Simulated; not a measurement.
# The complex V_B-C_P in BP (F-43m) at charge −3, part 2 of 2

Aim: the structure, spin and electronic states of V_B-C_P in BP (F-43m) with charge −3. The model is a cell of 54 host atoms with 1 site emptied and C put on another atom's site.

Plane-wave PAW DFT, r2SCAN; relaxation and single points of a defect supercell at fixed charge in a uniform background.

So far: Starting point; Relaxation, r2SCAN.

**3. Single point**

Level of this step: plane-wave PAW DFT, r2SCAN; single point of a charged defect supercell on the structure relaxed with r2SCAN; PAW set soft_1.

This run also reports how far each state near the gap is spread, and the spin density at the nuclei.

qm3_M1.point/input.yaml reads:

```yaml
crystal:
  checkpoint: "../qm3_M1.relax.run"
  host: checkpoint
total_charge: -3
basis:
  ecutwfc: 500
  xc_grid: 2
hamiltonian:
  xc: r2scan
  pseudopotentials: { kind: paw, paw: { folder: soft_1 } }
kpoints:
  mp_grid: { grid: [2, 2, 2], shift: [0.5, 0.5, 0.5] }
magnetization:
  spin_polarized: true
  initial_magnetization: 1
  spin_locking: { lock_magnetization: hard }
scf:
  occupations: { method: fermi_dirac, width: 0.01 }
  max_iter: 80
output:
  forces: true
  eigenvalues: true
  charged_corrections:
    epsilon: 9.31
    static_epsilon: 9.42
    defect_position: [0.625, 0.291667, 0.625]
  eigenstates: { localisation: true }
  populations: true
  efg: {}
checkpoint:
  read: "../qm3_M1.relax.run"
  write: "../qm3_M1.point.run"
  compress: false
  write_wavefunctions: false
  write_every: 100000
```

Launch:

```console
> dft run input.yaml --threads 4 --pin off --max-ram 7536MiB --backend cpu --events-out ev --progress --plain --runs-dir out
```

Numbers of over 12 decimals in the logs are rounded to 6 here.

The log of the run:

```text
[...]
crystal.checkpoint: the structure is that of <dir>, a `relax` run, at its step 6: its result, under r2scan at a charge of -3 e; 53 atoms read, 0 with a starting moment; crystal.structure_sha256 for this input is
[...]
Crystal: 53 atoms, lattice volume = 630.129 Å³
Basis set: ecut = 500 eV, 16049 PW (Γ), exchange–correlation on 144×144×144 points (8 copies of the dense FFT grid, shifted against one another)
Bands: 161, of which v1, the nominal top of the filled ones, is band 108 counted from 1 (107 counted from 0)
Symmetry: 1 space group operations
[...]
k-points: 4 of 8 (time reversal used)
[...]
Stability of the state it starts from, as read at its close in the collinear treatment: not read, because the mixer in use, unlike msr1, does not test its closes by its own steps (another_mixer); its run was given moments
Starting moments: Σ|m| = 1 μB on 53 of 53 sites; this step starts from the density that it was given
[...]
SCF iter   2: F=-24052.034615 eV  HF=-24052.034615 eV  |F-HF|=3.12e-9  |Δ(HF+E_count)|=   3.16e-9  Δρ=6.53e-7 (↑6.50e-7 ↓6.53e-7)  dr2=1.30e-8  dr2_τ=4.01e-11  dr2_m=2.63e-12  M=1.000 μB ∫|m|=1.245 μB  ethr=9.75e-12  ⟨swp⟩=2.8  Hψ=2194  notcnv=0
SCF 1 converged in 2 iterations: F = -24052.034615 eV  dr2 = 1.30e-8
[...]
this state was not tested for a lower state beside it, because the mixer in use, unlike msr1, does not test its closes by its own steps (another_mixer; see scf.mixing.algorithm and scf.lower_state_search)
SCF converged after 2 iterations
Magnetization: 1.0000 μB (108.0000 up, 107.0000 down)
Absolute magnetization: 1.2469 μB (∫|ρ↑−ρ↓|, with the PAW one-centre terms)
[...]
Per-site moments (μB) at R_I (Å): [(-9.68405271992887e-5, 0.812539), (0.00326438, 0.800935), (-0.00112858, 0.809388), [... 50 left out ...]
Free energy (F): -24052.034615 eV
[...]
Internal energy: -24052.034609 eV  (E = F + TS)
E sigma→0 (E₀):  -24052.034612 eV
Entropy (-TS):   -0.000006 eV (-0.000 meV/atom)
Fermi energy:    10.130620 (↑ 10.329463, ↓ 10.130381) eV
[...]
--- Forces (eV/Å), atoms counted from 1 ---
  atom   1  B     -0.00136001    -0.00060696    -0.00102636
  atom   2  P     -0.00208013     0.00137416    -0.00283744
  [... 19 atoms left out ...]
  atom  22  C     -0.00501768    -0.00705964    -0.01772087
  [... 1 atom left out ...]
  atom  24  P      0.00038931     0.00010992    -0.00676178
  [... 1 atom left out ...]
  atom  26  P      0.01145559     0.00347581    -0.00266086
  [... 1 atom left out ...]
  atom  28  P      0.00403393    -0.00020614    -0.00019763
  atom  29  B      0.00874051    -0.01225612    -0.00965388
  [... 8 atoms left out ...]
  atom  38  P      0.00095742     0.01212591    -0.00109918
  [... 1 atom left out ...]
  atom  40  P      0.00177195     0.00469495     0.00376583
  atom  41  B     -0.01255730     0.01136199    -0.01010077
  [... 3 atoms left out ...]
  atom  45  B     -0.00970664    -0.01033788     0.00827946
  [... 5 atoms left out ...]
  atom  51  P     -0.00106973    -0.00136169     0.01164375
  [... 2 atoms left out ...]
  max |Σ_I F_I| component: 7.79e-3 eV/Å
--- PAW observables at the nuclei: V_zz in 10²¹ V/m², potentials from the cell's mean, atoms counted from 1 ---
  [... 42 lines on atoms farther from the defect left out ...]
  atom  22  C  V_zz =    +2.162420   η = 0.0014   by run symmetry: allowed
            electrostatic potential = -416.342185 V   contact ρ = 866.397674 e/Å³   contact ρ_s (e/Å³): all electrons +0.761372, valence +1.258737
  [... 2 lines on atoms farther from the defect left out ...]
  atom  24  P  V_zz =    -8.963306   η = 0.0936   by run symmetry: allowed
[...]
atom  26  P  V_zz =    +1.266415   η = 0.4143   by run symmetry: allowed
[...]
atom  28  P  V_zz =    -8.962899   η = 0.0949   by run symmetry: allowed
[...]
atom  29  B  V_zz =    -0.973418   η = 0.4036   by run symmetry: allowed
[...]
atom  38  P  V_zz =    +1.267349   η = 0.4143   by run symmetry: allowed
[...]
atom  40  P  V_zz =    -8.961633   η = 0.0955   by run symmetry: allowed
[...]
atom  41  B  V_zz =    -0.974203   η = 0.4038   by run symmetry: allowed
[...]
atom  45  B  V_zz =    -0.974229   η = 0.4032   by run symmetry: allowed
[...]
atom  51  P  V_zz =    +1.269508   η = 0.4158   by run symmetry: allowed
[...]
--- Charged-cell corrections in eV (Makov–Payne, q = -3.000 e, ε = 9.310 of the electrons, 9.420 with the ions) ---
[...]
E_corr1          = +2.344829  (monopole, q²α_M/2εL)
  F Makov-Payne    = n/a  (the rows are of the electrons' constant alone; dft place-levels tells what screens the charge)
[...]
--- Band table (eV; the first three rows and the last of 8) ---
[...]
[... further k-points left out ...]
--- Löwdin populations: 53 sites ---
  site symbol       q [e]    m [muB]
     0      B      3.6581    -0.0002
     1      P      4.3251     0.0083
  [... 19 atoms left out ...]
    21      C      4.2680     0.7078
  [... 1 atom left out ...]
    23      P      4.7516     0.0214
  [... 1 atom left out ...]
    25      P      4.3922     0.0173
  [... 1 atom left out ...]
    27      P      4.7515     0.0213
    28      B      3.4209    -0.0429
  [... 8 atoms left out ...]
    37      P      4.3922     0.0173
  [... 1 atom left out ...]
    39      P      4.7515     0.0213
    40      B      3.4209    -0.0429
  [... 3 atoms left out ...]
    44      B      3.4211    -0.0429
  [... 5 atoms left out ...]
    50      P      4.3923     0.0173
  [... 2 atoms left out ...]
  spilling = 0.008606 (of n_electrons = 215.000000)
```

The job ended after 46 s (4 threads of Arm Neoverse V2, shared host; peak memory 3 GiB; 3 min of CPU time).

States next to the filling edge at the first k-point, on the run's own zero (eigenstates.tsv). The participation number counts the atoms that a state is spread over, of 53; bands count from 0.

| spin | band | energy (eV) | occupation | participation | largest share on | share |
| --- | --- | --- | --- | --- | --- | --- |
| down | 101 | 7.550 | 1.00 | 44.7 | B13 | 0.03 |
| down | 102 | 7.695 | 1.00 | 49.7 | C22 | 0.03 |
| down | 103 | 8.327 | 1.00 | 45.4 | B3 | 0.04 |
| down | 104 | 8.327 | 1.00 | 45.4 | B19 | 0.04 |
| down | 105 | 10.033 | 1.00 | 8.0 | P28 | 0.29 |
| down | 106 | 10.033 | 1.00 | 8.0 | P40 | 0.29 |
| down | 107 | 10.221 | 0.00 | 11.3 | C22 | 0.27 |
| down | 108 | 10.741 | 0.00 | 49.7 | P24 | 0.03 |
| down | 109 | 10.742 | 0.00 | 49.7 | P8 | 0.03 |
| down | 110 | 10.823 | 0.00 | 45.6 | P14 | 0.04 |
| down | 111 | 11.039 | 0.00 | 44.8 | P51 | 0.03 |
| up | 102 | 7.557 | 1.00 | 40.8 | C22 | 0.07 |
| up | 103 | 8.310 | 1.00 | 45.3 | B3 | 0.04 |
| up | 104 | 8.310 | 1.00 | 45.3 | B19 | 0.04 |
| up | 105 | 9.022 | 1.00 | 7.2 | C22 | 0.35 |
| up | 106 | 10.003 | 1.00 | 7.9 | P28 | 0.28 |
| up | 107 | 10.003 | 1.00 | 7.9 | P40 | 0.30 |
| up | 108 | 10.733 | 0.00 | 49.7 | P24 | 0.03 |
| up | 109 | 10.733 | 0.00 | 49.7 | P8 | 0.03 |
| up | 110 | 10.768 | 0.00 | 47.5 | P14 | 0.04 |
| up | 111 | 11.030 | 0.00 | 44.9 | P51 | 0.03 |
| up | 112 | 11.030 | 0.00 | 44.9 | P10 | 0.03 |

Under r2SCAN at the first k-point of a 2×2×2 shifted mesh, the highest filled state is spin down, spread over 8 of 53 atoms, and the lowest empty one, 0.19 eV above it, is spin down, spread over 11 of 53 atoms.

Valence electrons by atom (Löwdin), nearest atoms first, with the excess over far atoms of the same element, which can also hold differences between inequivalent host sites (the log counts sites from 0):

```
atom  distance from the centre (Å)  electrons  excess
 C22                          1.38      4.268       -
 B45                          2.27      3.421  -0.238
 B41                          2.28      3.421  -0.238
 B29                          2.29      3.421  -0.238
 P40                          2.42      4.752   0.413
 P28                          2.43      4.751   0.413
 P24                          2.43      4.752   0.413
 P38                          3.29      4.392   0.054
```

The largest moments in the atoms' spheres: C22 0.31, P34 0.02, P20 0.02, P4 0.02, B43 0.01, B11 0.01 μB.

Isotropic hyperfine couplings from the contact spin densities (Fermi contact term with core polarisation, no dipolar part), the largest:

| atom | isotope | distance from the centre (Å) | contact spin density (e/Å³) | A (MHz) |
| --- | --- | --- | --- | --- |
| P20 | 31P | 4.03 | 0.523 | 140.4 |
| P34 | 31P | 4.03 | 0.523 | 140.4 |
| P4 | 31P | 4.04 | 0.523 | 140.4 |
| C22 | 13C | 1.38 | 0.761 | 126.8 |
| P36 | 31P | 3.30 | 0.150 | 40.3 |
| P6 | 31P | 3.31 | 0.150 | 40.2 |
| P26 | 31P | 3.30 | 0.150 | 40.2 |
| P38 | 31P | 3.29 | 0.149 | 40.1 |
| P10 | 31P | 3.31 | 0.149 | 40.0 |
| P51 | 31P | 3.29 | 0.149 | 40.0 |

From the caveats of place-levels on the r2SCAN run of this state at a 2×2×2 shifted mesh, each cut to its opening words:

- charge −3 (1 μB): it parts from the run that its charge is read beside by 3 carriers, of which the mean alone is read, by the spins about the atoms: that is narrow, but one of [...]
- charge −3 (1 μB): a band-filling correction moves a carrier to the host's band edge, which changes its energy by -0.819 eV
- charge −3 (1 μB): the far atoms show a dipole or second moment of the defect's charge, for which the correction takes or leaves out 0.674 eV: further moments aren't read, and [...]
- charge −3 (1 μB): flagged: stability check not made

**4. Summary of results**

```yaml
charge: −3
total_moment: 1.00 μB, locked in the input
energy_gained_in_the_first_finished_relaxation_of_this_state_as_set_up: 3.42 eV, from the randomly displaced start
largest_displacement_from_the_ideal_sites: 0.40 Å
atoms_nearest_to_the_centre: C 1.38, B 2.27, B 2.28, B 2.29, P 2.42, P 2.43, P 2.43 Å
highest_filled_state_at_the_first_k_point: spin down, spread over 8 of 53 atoms
lowest_empty_state_at_the_first_k_point: 0.19 eV above it, spin down, spread over 11 of 53 atoms
```

At charge −3 the cell relaxes by 3.42 eV from its start (a figure that depends in part on that start) in its first finished relaxation; after the last one (r2SCAN) atoms stand up to 0.40 Å from the ideal sites; at the first k-point the highest filled state is spread over 8 of 53 atoms and the lowest empty one lies 0.19 eV above it. place-levels (r2SCAN) holds charge −3 at 1 μB, and puts (−2/−3) at 1.41 eV (with band filling) (no change of the lowest state) above the valence top, with a gap of 1.41 eV. The energy fell by 3.420 eV from the randomly displaced start; against the sites as typed, C22 ends farthest off, by 0.40 Å, once the mean shift is taken out. Against a neutral run at the same places, place-levels reads the difference in charge as narrow (1.26 Å where it is widest against the cell, wide from 1.36 Å); the carrier so read can be that of either run. Under r2SCAN at a 2×2×2 shifted mesh, the place-levels run that reads this state adds a band-filling term of -0.82 eV, which it does where it finds carriers beyond a band edge of the host. Keep in mind: r2SCAN makes the gap too small and tends to spread out bound carriers.

[Logs are printed without paths, hosts, clocks, repeated set-up lines and the standing remarks that a program may print on its own settings, such as how far it seeks lower states.]

[Hosts, paths, dates, database ids (printed as entryN), source tags and the programs' standing remarks are cut or masked in the printed files.]

[A defect's name tells the site on which it was built; relaxed atoms can leave that site.]

[For some hosts the program warned that the k-mesh of the response run may be too coarse for force constants and the static dielectric constant; such warnings are not shown here.]
